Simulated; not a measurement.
Rows from a G0W0 calculation on WO3 (P6/mmm) (G0W0 on LDA, plane waves, PAW; 3×3×4 mesh, 1461 empty bands, screening to 234 eV, hard PAW files), in eV. Spin-orbit coupling is left out.

```
row      Σx     Σc     Vxc     Z
  A  -17.48  -5.04  -23.04  0.68
  B  -15.45  -4.46  -20.43  0.75
  C  -25.78   4.36  -21.09  0.66
  D  -17.40  -4.48  -22.46  0.72
  E  -26.18   4.42  -21.45  0.67
  F  -15.55  -4.55  -20.64  0.75
```

Question: Which rows are filled states and which are empty ones, and how can one tell?

Filled: C and E. Empty: A, B, D and F. The sign of Σc tells: for a filled state bare exchange, which holds its interaction with itself, lies below Vxc (Σx − Vxc is -4.7 eV or lower here) and screening gives part back as a positive Σc. For an empty state Σx lies above Vxc (+5.0 eV or more) and the Coulomb hole leaves Σc negative.

The run (G0W0, LDA, WO3, 12 atoms, k-mesh 3×3×4, cutoff 930 eV, 1461 empty bands, screening cutoff 234 eV, contour deformation) took 2.2 min on 1 × NVIDIA H100 80GB HBM3 (shared by up to 6 runs) with 3 threads of AMD EPYC 7R13 (Zen 3), shared host.

[Paths, hosts, dates, memory and timing lines, banners, echoed tables and standing remarks are left out of the program output.]

[Logs are printed without paths, hosts, clocks, repeated set-up lines and the standing remarks that a program may print on its own settings, such as how far it seeks lower states.]

[Runs of the session that timed out or met a known fault of the program may be left out.]

[Cells called generated may have been cut or substituted from an entry of the Crystallography Open Database or the Materials Project.]

[Hosts, paths, dates, database ids (printed as entryN), source tags and the programs' standing remarks are cut or masked in the printed files.]
